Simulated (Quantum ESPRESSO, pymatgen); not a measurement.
## ZnO (zincite): is the PBE cell converged?

A determination of ZnO (zincite) (The Canadian Mineralogist 23 647 1985; from the Crystallography Open Database) has the symmetry P6_3mc by its coordinates and, in the standard setting, a = 3.2494 Å, c = 5.2038 Å, at 293 K. Of 2 other database entries left by a screen for date, conditions and known doubts (one for each paper, copies merged, outliers from papers on other subjects dropped), 1 agrees within 0.3 % on the edges; their volumes differ by -0.8 to 0.0 %. An edge of 3.24945 Å at 298 K is reported in arxiv:0808.0492. The database also has entries of this formula in Fm-3m and F-43m, which weren't examined. The runs start from another database entry of the same phase, one of these (a = 3.2493 Å, c = 5.2057 Å). The calculations give a static lattice, without the thermal and zero-point expansion that the measured cell holds, so a cell somewhat smaller than measured can be the better one. Before PBE is judged against this, how far do numerical settings move its result?

Calculated with Quantum ESPRESSO 7.5; plane-wave DFT, scalar-relativistic, without spin-orbit coupling; levels PBE, program as each step says.

Most raw output is cut from this account.

## Step 1: The starting structure

The structure is hexagonal, space group P6_3mc (No. 186). The conventional cell has a = 3.249 Å, b = 3.249 Å, c = 5.206 Å, α = 90.00°, β = 90.00°, γ = 120.00°. Nearest to Zn lie 4 O at 1.97 to 1.98 Å. Nearest to O lie 4 Zn at 1.97 to 1.98 Å. Farther neighbours and most contacts between anions are not listed.

## Step 2: PBE, the base run (Quantum ESPRESSO, GBRV 1.5 ultrasoft)

PBE is the base level; it sets the cell against which the other runs are read. The cutoff is 544 eV.

Contents of pw.in:

```
&control
  calculation = 'vc-relax'
  pseudo_dir = './'
  outdir = './tmp'
  disk_io = 'none'
  tstress = .true.
  tprnfor = .true.
  forc_conv_thr = 3.89e-04
  etot_conv_thr = 1.0e-4
  nstep = 60
/
&system
  ibrav = 0
  nat = 4
  ntyp = 2
  ecutwfc = 40
  ecutrho = 240
  occupations = 'smearing'
  smearing = 'fd'
  degauss = 0.00367
/
&electrons
  conv_thr = 2.0e-08
  mixing_beta = 0.4
  electron_maxstep = 120
/
&ions
/
&cell
  press_conv_thr = 0.15
/
ATOMIC_SPECIES
  Zn 65.380 zn_pbe_v1.uspp.F.UPF
  O 15.999 o_pbe_v1.2.uspp.F.UPF
CELL_PARAMETERS angstrom
  3.24930800 0.00000000 0.00000000
  -1.62465400 2.81398327 0.00000000
  0.00000000 0.00000000 5.20570900
ATOMIC_POSITIONS crystal
  Zn 0.33333333 0.66666667 0.50000000
  Zn 0.66666667 0.33333333 0.00000000
  O 0.66666667 0.33333333 0.37901000
  O 0.33333333 0.66666667 0.87901000
K_POINTS automatic
  9 9 5 0 0 0
```

Launch:

```sh
OMP_NUM_THREADS=1 mpirun -n 4 pw.x -nk 4 -in pw.in > pw.x.log
```

Elapsed: 52 s, on 4 MPI ranks of Arm Neoverse V1, shared host; peak memory 0.32 GiB.

Step by step:

```csv
step,energy less that of the first step (eV),largest force (eV/Å),volume (Å³)
1,0.0000,0.0728,47.60
2,-0.0304,0.0265,48.95
3,-0.0330,0.0023,49.44
4,-0.0330,0.0046,49.49
5,-0.0330,0.0060,49.48
6,-0.0330,0.0064,49.47
7,-0.0330,0.0056,49.46
8,-0.0330,0.0038,49.46
9,-0.0330,0.0014,49.45
10,-0.0330,0.0003,49.46
11,-0.0346,0.0000,49.46
```

```csv
"conventional cell, symmetrised",before,after,change
a (Å),3.249,3.284,+1.1 %
b (Å),3.249,3.284,+1.1 %
c (Å),5.206,5.296,+1.7 %
volume (Å³/atom),11.90,12.36,+3.9 %
```

Final coordinates:

```
Zn O
1.0
     3.28370    0.00000    0.00000
    -1.64185    2.84376    0.00000
     0.00000    0.00000    5.29649
Zn O
2 2
Cartesian
  0.0000 1.8958 2.6476
  1.6418 0.9479 -0.0007
  1.6418 0.9479 2.0081
  0.0000 1.8958 4.6563
```

Quantum ESPRESSO ends a cell relaxation with one calculation on a basis chosen anew, whose energy isn't comparable with those of the walk. The program keeps the symmetry of the start, so no distortion to lower symmetry was tested.

Conventional cell: a = 3.2837 Å (+1.06 %), c = 5.2965 Å (+1.78 %); volume 12.365 Å³ an atom.

PBE: volume error +3.9 %.

## Step 3: PBE, cutoff 735 eV

This run takes the base input with another plane-wave cutoff, for wavefunctions and density alike. Stress converges more slowly with the basis than energy does, so cells feel a low cutoff first.

pw.in: that of step 2 with these lines changed.

```diff
@@ -15,4 +15,4 @@
   ntyp = 2
-  ecutwfc = 40
-  ecutrho = 240
+  ecutwfc = 54
+  ecutrho = 324
   occupations = 'smearing'
```

Wall time 86 s (4 MPI ranks); peak memory 0.39 GiB; 5.8 min of CPU time.

Conventional cell: a = 3.2811 Å (+0.98 %), c = 5.2941 Å (+1.73 %); volume 12.340 Å³ an atom.

PBE, cutoff 735 eV: volume error +3.7 %, against +3.9 % for PBE; the edges move by 0.08 % at most.

## Step 4: PBE, k-mesh 7×7×4

This run takes the base input with another k-mesh, to see whether the cell has converged in Brillouin-zone sampling.

pw.in: that of step 3 with these lines changed.

```diff
@@ -15,4 +15,4 @@
   ntyp = 2
-  ecutwfc = 54
-  ecutrho = 324
+  ecutwfc = 40
+  ecutrho = 240
   occupations = 'smearing'
@@ -44,2 +44,2 @@
 K_POINTS automatic
-  9 9 5 0 0 0
+  7 7 4 0 0 0
```

It took 37 s on 4 MPI ranks; peak memory 0.31 GiB; 2.5 min of CPU time.

Conventional cell: a = 3.2837 Å (+1.06 %), c = 5.2962 Å (+1.78 %); volume 12.364 Å³ an atom.

PBE, k-mesh 7×7×4: volume error +3.9 %, against +3.9 % for PBE; the edges move by 0.01 % at most.

## Step 5: PBE, cutoff 408 eV

pw.in: that of step 4 with these lines changed.

```diff
@@ -15,4 +15,4 @@
   ntyp = 2
-  ecutwfc = 40
-  ecutrho = 240
+  ecutwfc = 30
+  ecutrho = 180
   occupations = 'smearing'
@@ -44,2 +44,2 @@
 K_POINTS automatic
-  7 7 4 0 0 0
+  9 9 5 0 0 0
```

Run time: 35 s. Hardware: 4 MPI ranks; peak memory 0.26 GiB.

Conventional cell: a = 3.1394 Å (-3.38 %), c = 5.0341 Å (-3.26 %); volume 10.742 Å³ an atom.

The last calculation, on a fresh basis, leaves -31.07 GPa. So large a residue means that the walk and the final basis disagree, and the cell can't be trusted at this setting.

PBE, cutoff 408 eV: volume error -9.7 %, against +3.9 % for PBE; the edges move by 4.95 % at most.

It is left out of the comparison.

## Step 6: PBE, k-mesh 12×12×6

pw.in: that of step 5 with these lines changed.

```diff
@@ -15,4 +15,4 @@
   ntyp = 2
-  ecutwfc = 30
-  ecutrho = 180
+  ecutwfc = 40
+  ecutrho = 240
   occupations = 'smearing'
@@ -44,2 +44,2 @@
 K_POINTS automatic
-  9 9 5 0 0 0
+  12 12 6 0 0 0
```

It took 1.7 min on 4 MPI ranks; peak memory 0.34 GiB; 6.7 min of CPU time.

Conventional cell: a = 3.2837 Å (+1.05 %), c = 5.2964 Å (+1.78 %); volume 12.364 Å³ an atom.

PBE, k-mesh 12×12×6: volume error +3.9 %, against +3.9 % for PBE; the edges move by 0.00 % at most.

## Step 7: PBE (QE, PseudoDojo)

Quantum ESPRESSO runs PBE again with another set of potentials, PseudoDojo 0.4.1 norm-conserving, and a cutoff of 1143 eV that wasn't tested.

pw.in: that of step 6 with these lines changed.

```diff
@@ -15,4 +15,4 @@
   ntyp = 2
-  ecutwfc = 40
-  ecutrho = 240
+  ecutwfc = 84
+  ecutrho = 336
   occupations = 'smearing'
@@ -32,4 +32,4 @@
 ATOMIC_SPECIES
-  Zn 65.380 zn_pbe_v1.uspp.F.UPF
-  O 15.999 o_pbe_v1.2.uspp.F.UPF
+  Zn 65.380 Zn.upf
+  O 15.999 O.upf
 CELL_PARAMETERS angstrom
@@ -44,2 +44,2 @@
 K_POINTS automatic
-  12 12 6 0 0 0
+  9 9 5 0 0 0
```

Run time: 1.7 min. Hardware: 4 MPI ranks; peak memory 0.36 GiB; 6.8 min of CPU time.

Conventional cell: a = 3.2819 Å (+1.00 %), c = 5.2781 Å (+1.43 %); volume 12.308 Å³ an atom.

PBE (QE, PseudoDojo): volume error +3.5 %, against +3.9 % for PBE; the edges move by 0.35 % at most; the session doesn't test why.

## Step 8: Side by side

```csv
run,Δa (%),Δc (%),c/a,ΔV (%),largest atom shift from the start (Å),wall time
PBE,+1.06,+1.78,1.6130,+3.9,0.001,52 s
"PBE, cutoff 735 eV",+0.98,+1.73,1.6135,+3.7,0.000,86 s
"PBE, k-mesh 7×7×4",+1.06,+1.78,1.6129,+3.9,0.001,37 s
"PBE, k-mesh 12×12×6",+1.05,+1.78,1.6130,+3.9,0.001,1.7 min
"PBE (QE, PseudoDojo)",+1.00,+1.43,1.6082,+3.5,0.003,1.7 min
```

The measured c/a is 1.6015. Shifts are changes of fractional coordinates times the final cell. Quantum ESPRESSO times are on 4 MPI ranks of Arm Neoverse V1, shared host.

## Step 9: Results

```json
{
 "measured volume": "11.896 Å³ an atom",
 "PBE, base settings": "12.365 Å³ an atom (+3.9 %)",
 "range over the runs of the table": "+3.5 to +3.9 %"
}
```

In words: Among the runs of the table, settings and potentials move the PBE volume by 0.5 points at most (PBE (QE, PseudoDojo)) and single edges by 0.35 %, against a volume error of +3.9 % in the base run. A denser mesh and a higher cutoff move no edge by more than 0.08 %. With other potentials the volume differs by -0.5 points (PBE (QE, PseudoDojo)); their own cutoffs and meshes weren't tested, so this compares set-ups and not programs. Thermal and zero-point motion add to the measured volume, from a few tenths of a percent in stiff or open networks to a few percent in soft salts, soft metals and crystals of the lightest elements. A static lattice lacks it, so the fair target lies below the measured volume, by an amount that wasn't calculated. The other entries differ from the reference by up to 0.8 % in volume. The series held 10 more runs that this account leaves out, of which 2 used unsound settings on purpose. Their results may lie outside the ranges given here.

[Logs are printed without paths, hosts, clocks, repeated set-up lines and the standing remarks that a program may print on its own settings, such as how far it seeks lower states.]

[Hosts, paths, dates, database ids (printed as entryN), source tags and the programs' standing remarks are cut or masked in the printed files.]

[Quantum ESPRESSO's closing line is left out.]
